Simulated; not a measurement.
# Angle-resolved view of the (111) face of rock-salt TaC (slab Ta5C6), part 3 of 4

How far below the vacuum do the levels of the (111) face of rock-salt TaC (slab Ta5C6) lie, and where along the normal do they sit?

DFT, PBEsol, plane-wave PAW, default files, scalar-relativistic (the session's first sound run).

So far, work function, upper face (eV): step 3 (relaxation) 7.17.

## (4) Layer-resolved bands, DOS and potential (continued)

Maxima picked by a test of local sharpness, so broad peaks and shoulders can be missing; peaks within 0.45 eV of a curve's cut are left out. Valence peaks, by row:

```
photon energy (eV)  binding energy (eV)  height (% of the maximum within 13 eV)  main shell  its share (%)
              21.2                  8.8                                   19.13       Ta 5d          71.19
              21.2                  6.6                                   25.64       Ta 5d          59.85
              21.2                  5.8                                   40.21       Ta 5d          57.92
              21.2                  4.7                                     100       Ta 5d          63.52
              21.2                  2.7                                   63.71       Ta 5d          60.88
              21.2                 0.65                                    87.1        C 2p          50.23
                60                 11.2                                   33.42        C 2s          62.38
                60                 8.85                                   42.21        C 2s          65.54
                60                 6.65                                   22.18       Ta 5d          47.17
                60                  5.8                                    35.6       Ta 5d          45.98
                60                 4.65                                   80.28       Ta 5d           54.1
                60                 3.85                                   79.11       Ta 5d          54.21
                60                  2.7                                   65.42       Ta 5d          50.22
                60                 0.65                                     100        C 2p          60.84
               150                 11.2                                      94        C 2s          92.59
               150                 8.85                                     100        C 2s             92
               150                  6.7                                   26.94        C 2p          47.93
               150                  5.8                                   40.08        C 2p          55.62
               150                  4.8                                   75.92        C 2p          63.98
               150                  3.9                                   68.98        C 2p           62.9
               150                  2.7                                   52.18        C 2p          70.78
               150                  0.6                                   97.93        C 2p             70
              1487                 11.3                                   39.56       Ta 5d          62.19
              1487                  8.8                                   32.09       Ta 5d          62.07
              1487                 6.65                                    26.1       Ta 5d          90.32
              1487                  5.8                                   38.51       Ta 5d          92.01
              1487                  4.7                                     100       Ta 5d          97.15
              1487                 2.75                                   58.08       Ta 5d           97.6
              1487                 0.75                                   68.02       Ta 5d          94.09
              5950                 11.3                                   36.29       Ta 5d          67.74
              5950                 8.85                                   28.27       Ta 5d          69.02
              5950                 6.65                                   27.25       Ta 5d          86.56
              5950                  5.8                                   39.69       Ta 5d          89.15
              5950                  4.7                                     100       Ta 5d          97.19
              5950                 2.75                                   57.42       Ta 5d          97.61
              5950                 0.75                                   67.52       Ta 5d          94.01
```

The planar mean, electrostatic potential oscillates, so the rows of the table below give means over windows of 2.6 Å about each position, cut where the curve ends. Its maxima inside the range that stand out by 2 % of the span (Å: eV): 10.1: -6.06, 12.7: -8.51, 13.6: -8.90, 15.3: -8.95, 16.1: -8.96, 18.7: -6.12. Its minima: 9.2: -17.7, 11.8: -18.8, 13.1: -10.0, 14.4: -18.9, 15.7: -10.2, 17.0: -18.8, 19.6: -17.7.

From the Fermi level. Planar mean, electrostatic potential against z; means over each step:

z (Å), planar mean, electrostatic potential (eV) and a bar from the least value:
```
     1.30        7.2 ##############################
     3.90        7.2 ##############################
     6.50        6.2 ############################
     9.10      -10.9 ##
    11.70      -12.3 
    14.30      -12.3 
    16.90      -12.4 
    19.50      -11.4 ##
    22.10        5.3 ###########################
    24.70        7.2 ##############################
    27.30        7.2 ##############################
```

The intensity has structure finer than the step of the table below, so its rows give means over 1 eV, whole bins alone (the curve runs from -16.2 to 1.38 eV). Peaks (eV: height): C K -4.8: 90.5, -2.7: 58.1, -0.6: 99.3; C K, E along x -4.8: 89.1, -2.7: 70.7, -0.6: 111; C K, E along y -4.8: 89.1, -2.7: 70.7, -0.6: 111; C K, E along z -4.7: 96.2, -3.8: 85.2, -0.7: 76.3; Ta L-beta5 -4.1: 100.0.

Shapes are the site's partial DOS without matrix elements, which overweights lines from ligand s bands. The intensity by emission energy less the core level's binding energy, zero at the Fermi level; means over each step; values in % of the unpolarised maximum:

```
emission energy less the core level's binding energy (eV)    C K  C K, E along x  C K, E along y  C K, E along z  Ta L-beta5
                                                      -15  0.166           0.160           0.160           0.177        13.6
                                                      -14  0.370           0.349           0.349           0.411        17.9
                                                      -13  0.939           0.906           0.906            1.00        23.8
                                                      -12   1.74            1.65            1.65            1.93        30.1
                                                      -11   1.73            1.66            1.66            1.86        35.3
                                                      -10   1.58            1.00            1.00            2.73        39.7
                                                       -9   4.21            3.14            3.14            6.35        45.4
                                                       -8   4.95            5.53            5.53            3.79        53.7
                                                       -7   18.8            19.0            19.0            18.2        65.8
                                                       -6   33.6            33.9            33.9            33.1        80.9
                                                       -5   73.9            72.9            72.9            76.0        94.5
                                                       -4   75.4            75.1            75.1            76.0        99.5
                                                       -3   50.2            59.2            59.2            32.0        94.1
                                                       -2   26.3            25.4            25.4            28.3        83.3
                                                       -1   60.2            64.2            64.2            52.2        70.9
                                                        0   39.5            40.4            40.4            34.8        56.1
```

Window up to 2.3 eV. Shell moments, by row:

```
element  shell  occupied states an atom  centre of occupied part (eV)  rms width of occupied part (eV)  centre up to the window's top (eV)  rms width up to the window's top (eV)
      C     2s                    1.298                        -9.709                            2.874                              -9.416                                  3.347
      C     2p                    3.193                        -3.569                            2.265                              -2.968                                  2.645
     Ta     6s                    0.513                          -9.3                             3.71                              -8.787                                  4.288
     Ta    6p*                   0.2381                        -5.592                            3.701                              -4.644                                  4.185
     Ta     5d                    3.648                         -4.71                            3.141                              -3.294                                   3.78
```

Shapes are the site's partial DOS without matrix elements, which overweights lines from ligand s bands. Emission peaks, by row:

```
          line  energy (eV)  height (%)
           C K        -6.55        25.4
           C K        -5.85       42.02
           C K         -4.8        90.6
           C K         -2.7        58.5
           C K         -0.6         100
C K, E along x         -6.5        27.2
C K, E along x         -5.8       41.74
C K, E along x        -4.85       89.42
C K, E along x        -4.25       87.13
C K, E along x         -2.7       71.04
C K, E along x         -0.6       112.2
C K, E along y         -6.5        27.2
C K, E along y         -5.8       41.74
C K, E along y        -4.85       89.42
C K, E along y        -4.25       87.13
C K, E along y         -2.7       71.04
C K, E along y         -0.6       112.2
C K, E along z         -6.8       23.58
C K, E along z        -5.85       43.21
C K, E along z         -4.7       96.69
C K, E along z         -3.8       85.34
C K, E along z        -2.65       33.68
C K, E along z         -2.1       32.86
C K, E along z         -0.7       76.68
    Ta L-beta5         -4.1         100
```

Recipe: projected DOS times atomic cross section and asymmetry factor (unpolarised light, 54.7° from the beam), occupied states only, Fermi edge at 300 K, a Lorentzian width of 0.05 eV growing by 0.03 eV per eV of binding energy, and a resolution of 0.3 eV. Each atom is damped by exp[−depth/(λ cos θ)], θ = 0° from the normal, λ from the universal curve. The files freeze Ta 4f, so the spectra stop above those lines. Curves are cut 10 eV under the photon energy, above any shell that the free atom's threshold puts out of reach, or at the lower edge of the window: 11.2 eV at 21.2 eV, 16.2 eV at 60 eV, 16.2 eV at 150 eV, 16.2 eV at 1486.7 eV and 16.2 eV at 5950 eV. A star in tables and legends marks shells that hold the states left over by the projection (0.7 % of the filled ones), a stand-in for orbitals that the files don't project on. Matrix elements of the solid and inelastic losses aren't modelled, nor non-dipole terms, which matter above 3 keV.

Share of each shell in the spectrum's area (%), by photon energy:

```
shell  21.2 eV  60 eV  150 eV  1486.7 eV  5950 eV
 C 2s      2.1   18.3    51.3        9.5      4.8
 C 2p     36.7   37.7    34.9        0.7      0.1
Ta 6s      0.0    0.2     1.1        2.2      6.2
Ta 5d     61.0   43.8    12.5       87.1     87.9
```

Cross sections used, in Mb an electron:

```
shell  21.2 eV  60 eV  150 eV  1486.7 eV  5950 eV
 C 2s     0.58   0.38   0.084     3.1e-4   5.1e-6
 C 2p      2.7   0.33   0.024     9.8e-6   4.0e-8
Ta 6s    0.025  0.013  0.0056     2.3e-4   2.0e-5
Ta 5d      5.2   0.43  0.0093     0.0012   4.0e-5
```

Regions along c: top from 17.6 to 24.6 Å, middle from 11.4 to 17.4 Å.

States with weight above 0.08 nearest the zero at K of the zone, within the window kept, -8.0 to 2.6 eV (levels that the program groups as degenerate share a row):

```
E (eV)  weight, total  weight, top  weight, middle
 -0.65           1.00         0.93            0.06
 -0.65           1.00         0.00            0.06
 -0.07           1.00         0.00            0.07
 -0.06           1.00         0.92            0.07
  1.24           1.00         0.08            0.84
  1.31           1.00         0.12            0.78
  1.36           1.00         0.09            0.78
  2.22           1.00         0.12            0.64
  2.24           1.00         0.17            0.64
  2.33           1.00         0.20            0.54
```

States with weight above 0.08 nearest the zero at Γ of the zone, within the window kept, -8.0 to 2.6 eV (levels that the program groups as degenerate share a row):

```
E (eV)  weight, total  weight, top  weight, middle
 -2.39           2.00         0.68            0.62
 -1.99           1.00         0.30            0.36
 -1.48           2.00         0.49            0.93
 -0.36           2.00         0.27            1.38
 -0.18           1.00         0.20            0.59
  0.05           2.00         0.41            1.13
  0.64           2.00         0.50            0.88
  0.74           1.00         0.18            0.63
  1.52           2.00         0.51            0.97
  1.60           1.00         0.23            0.50
```

States with weight above 0.08 nearest the zero at M of the zone, within the window kept, -8.0 to 2.6 eV (levels that the program groups as degenerate share a row):

```
E (eV)  weight, total  weight, top  weight, middle
 -3.12           1.00         0.37            0.27
 -2.18           1.00         0.23            0.55
 -1.52           1.00         0.15            0.67
 -1.02           1.00         0.47            0.16
 -0.93           1.00         0.41            0.04
 -0.70           1.00         0.36            0.32
 -0.40           1.00         0.41            0.08
 -0.21           1.00         0.48            0.12
  0.46           1.00         0.28            0.38
  1.77           1.00         0.24            0.51
```

The largest force component on a free atom is 0.006 eV/Å, so the atoms are at rest for these settings too. At the Fermi level the DOS is 3.35 states/eV a cell, and on the broadened curves C 2p holds 60 % of the total there.

## (5) With spin–orbit coupling

This step: DFT, PBEsol, plane-wave PAW, default files, with spin-orbit coupling.

Spin–orbit coupling splits and shifts levels of heavy atoms, so the bands are solved again with spinors.

input.yaml

```yaml
crystal:
  lattice:
    - [3.1437967492, 0.0, 0.0]
    - [1.5718983746, 2.7226078491, 0.0]
    - [0.0, 0.0, 28.8344964841]
  atoms:
    - { symbol: C, position: [0.6666666667, 0.6666666667, 0.7149400538] }
    - { symbol: Ta, position: [0.3333333333, 0.3333333333, 0.6806381008] }
    - { symbol: C, position: [0.0, 0.0, 0.6310286082] }
    - { symbol: Ta, position: [0.6666666667, 0.6666666667, 0.589021818] }
    - { symbol: C, position: [0.3333333333, 0.3333333333, 0.544510909] }
    - { symbol: Ta, position: [0.0, 1.0, 0.5] }
    - { symbol: C, position: [0.6666666667, 0.6666666667, 0.455489091] }
    - { symbol: Ta, position: [0.3333333333, 0.3333333333, 0.4100769472] }
    - { symbol: C, position: [0.0, 0.0, 0.368444362] }
    - { symbol: Ta, position: [0.6666666667, 0.6666666667, 0.3186861106] }
    - { symbol: C, position: [0.3333333333, 0.3333333333, 0.2844629375] }
kpoints:
  mp_grid: { grid: [12, 12, 1] }
  band_path:
    path:
      - [0.6666666666667, 0.3333333333333, 0.0]
      - [0.0, 0.0, 0.0]
      - [0.5, 0.0, 0.0]
      - [0.6666666666667, 0.3333333333333, 0.0]
    npoints: 20
scf:
  occupations: { method: fermi_dirac, width: 0.05 }
  n_extra_bands: 20
hamiltonian:
  xc: pbesol
  pseudopotentials: { kind: paw_fr }
output:
  forces: true
  write_potential: true
  volumetric_format: []
  fatbands: true
magnetization:
  noncollinear: true
  spin_orbit: true
```

On the command line:

```
dft run input.yaml --threads 4 --pin off --max-ram 8192MiB --backend cpu --events-out ev --progress --plain --runs-dir out
```

Numbers of over 12 decimals in the logs are rounded to 6 here.

The log of the run:

```text
[...]
non-collinear run that drives no moment, with spin-orbit: no starting moment large enough to seed its density (crystal.atoms[].spin), no starting occupations that ask for one, no magnetisation constraint and no magnetic field, so the semilocal B_xc is pinned to zero
Crystal: 11 atoms, lattice volume = 246.804 Å³
Basis set: ecut = 420 eV, 4789 PW (Γ), exchange–correlation on 48×48×400 points (8 copies of the dense FFT grid, shifted against one another)
Bands: 109, of which v1, the nominal top of the filled ones, is band 89 counted from 1 (88 counted from 0)
Symmetry: 6 space group operations + 6 with time reversal
[...]
k-points: 19 of 144 (time reversal used)
Projection manifold: j_resolved (fully-relativistic pseudo-atomic orbitals)
[...]
SCF iter   1: F=—  HF=-50634.315044 eV  |F-HF|=—  |Δ(HF+E_count)|=         —  Δρ=1.11e-1  dr2=6.74e1  dr2_m=0.00e0 (ungated)  ethr=3.10e-3  |M|=0.00e0 ∫|m|=0.00e0 μB  |m|>n=0.0e0 m-floor=0.0e0 τ_xc=0.0e0  β_m=1.00  ⟨swp⟩=7.9  Hψ=11284  notcnv=0  defer=106
[...]
spin=Noncollinear: LDOS preconditioning applied to the charge; magnetization (m_x, m_y, m_z) channels mix plain (no charge-response kernel on spin).
SCF iter   2: F=—  HF=-50638.786732 eV  |F-HF|=—  |Δ(HF+E_count)|=    4.47e0  Δρ=1.33e-1  dr2=1.04e2  dr2_m=0.00e0 (ungated)  ethr=3.10e-3  |M|=0.00e0 ∫|m|=0.00e0 μB  |m|>n=0.0e0 m-floor=0.0e0 τ_xc=0.0e0  β_m=0.65  ⟨swp⟩=5.6  Hψ=6819  notcnv=0  defer=211
[...]
SCF iter  11: F=-50623.890282 eV  HF=-50623.890282 eV  |F-HF|=7.49e-9  |Δ(HF+E_count)|=   1.18e-7  Δρ=1.66e-6  dr2=2.40e-8  dr2_m=0.00e0 (ungated)  ethr=1.12e-10  |M|=0.00e0 ∫|m|=0.00e0 μB  |m|>n=0.0e0 m-floor=0.0e0 τ_xc=0.0e0  ⟨swp⟩=24.0  Hψ=20605  notcnv=0
SCF 1 converged in 11 iterations: F = -50623.890282 eV  dr2 = 2.40e-8
[...]
SCF converged after 11 iterations
Magnetization: |M| = 0.0000 μB,  M = (+0.0000, +0.0000, +0.0000) μB
Absolute magnetization: 0.0000 μB (∫|m|)
  site 0: m = (+0.0000, +0.0000, +0.0000) μB, |m| = 0.0000 μB  (R = 0.85 Å)
  site 1: m = (+0.0000, +0.0000, +0.0000) μB, |m| = 0.0000 μB  (R = 0.85 Å)
  site 2: m = (+0.0000, +0.0000, +0.0000) μB, |m| = 0.0000 μB  (R = 0.90 Å)
  site 3: m = (+0.0000, +0.0000, +0.0000) μB, |m| = 0.0000 μB  (R = 0.90 Å)
  site 4: m = (+0.0000, +0.0000, +0.0000) μB, |m| = 0.0000 μB  (R = 0.92 Å)
  site 5: m = (+0.0000, +0.0000, +0.0000) μB, |m| = 0.0000 μB  (R = 0.92 Å)
  site 6: m = (+0.0000, +0.0000, +0.0000) μB, |m| = 0.0000 μB  (R = 0.92 Å)
  site 7: m = (+0.0000, +0.0000, +0.0000) μB, |m| = 0.0000 μB  (R = 0.90 Å)
  site 8: m = (+0.0000, +0.0000, +0.0000) μB, |m| = 0.0000 μB  (R = 0.90 Å)
  site 9: m = (+0.0000, +0.0000, +0.0000) μB, |m| = 0.0000 μB  (R = 0.85 Å)
  site 10: m = (+0.0000, +0.0000, +0.0000) μB, |m| = 0.0000 μB  (R = 0.85 Å)
Free energy (F): -50623.890282 eV
[...]
Internal energy: -50623.864028 eV  (E = F + TS)
E sigma→0 (E₀):  -50623.877155 eV
Entropy (-TS):   -0.026254 eV (-2.387 meV/atom)
Fermi energy:    5.094076 eV
[...]
--- Forces (eV/Å), atoms counted from 1 ---
  atom   1  C      0.00000000     0.00000000    -0.03195500
  atom   2  Ta     0.00000000     0.00000000     0.01098071
  atom   3  C      0.00000000     0.00000000     0.01076441
  atom   4  Ta     0.00000000     0.00000000     0.26927032
  atom   5  C     -0.00000000    -0.00000000    -0.21364513
  atom   6  Ta    -0.00000000     0.00000000    -0.06747546
  atom   7  C      0.00000000     0.00000000    -0.01015372
  atom   8  Ta    -0.00000000    -0.00000000     0.00981564
  atom   9  C      0.00000000     0.00000000    -0.00080142
  atom  10  Ta    -0.00000000    -0.00000000    -0.01083416
  atom  11  C      0.00000000    -0.00000000     0.03405393
  max |Σ_I F_I| component: 2.01e-5 eV/Å
--- Band table (eV; the first three rows and the last of 19) ---
  k-point 0: bands = [... 85 lower, 4.8179, 4.8538, 4.8538, 5.1404, 5.1404, 5.1475, 5.1475, 5.6269, ... 16 higher]
  k-point 1: bands = [... 85 lower, 4.0973, 4.9299, 4.9321, 5.3776, 5.3782, 5.4772, 5.4794, 5.9872, ... 16 higher]
  k-point 2: bands = [... 85 lower, 3.9347, 4.2608, 4.2636, 5.2143, 5.2213, 5.3244, 5.3270, 6.0017, ... 16 higher]
  k-point 18: bands = [... 85 lower, 4.9716, 5.0396, 5.0503, 6.3094, 6.3107, 6.3712, 6.3966, 6.4260, ... 16 higher]
```

Run time: 9.8 min. Hardware: 4 threads of Arm Neoverse N1, shared host; peak memory 2.6 GiB.

Numbers from this step:

```
free energy               : -50623.8903 eV
energy at zero smearing   : -50623.8772 eV
smearing term TS          : 0.02625 eV
Fermi energy              : 5.094 eV
work function, upper face : 7.148 eV
work function, lower face : 7.148 eV
```

The electronic bands at the labelled points (eV, zero at the Fermi level; # counts the bands kept):

```
  point    #21    #22    #23    #24    #25    #26   #27   #28
      K  -0.13  -0.12  -0.06  -0.04   1.22   1.22  1.28  1.30
halfway  -0.75  -0.75  -0.52  -0.52  -0.38  -0.37  0.32  0.33
      Γ  -0.28  -0.28  -0.24  -0.24   0.05   0.05  0.05  0.05
halfway  -1.00  -0.99  -0.89  -0.88  -0.31  -0.30  0.67  0.68
      M  -0.71  -0.71  -0.38  -0.38  -0.20  -0.20  0.45  0.45
halfway  -0.50  -0.50  -0.04  -0.03   0.39   0.40  1.12  1.13
      K  -0.13  -0.12  -0.06  -0.04   1.22   1.22  1.28  1.30
```

Side by side:

```
                      quantity  this run  base run  difference
work function, upper face (eV)    7.1483    7.1711     -0.0228
work function, lower face (eV)    7.1483    7.1711     -0.0228
```

Of the bands kept, 2 cross the Fermi level on this path (spinor bands, one electron each).

(Continued in part 4 of 4.)

[Logs are printed without paths, hosts, clocks, repeated set-up lines and the standing remarks that a program may print on its own settings, such as how far it seeks lower states.]

[Hosts, paths, dates, database ids (printed as entryN), source tags and the programs' standing remarks are cut or masked in the printed files.]

[Maps of the electrostatic potential energy from the program leave out the sawtooth potential of an applied field or a dipole correction, so their vacuum need not be flat; work functions include it.]
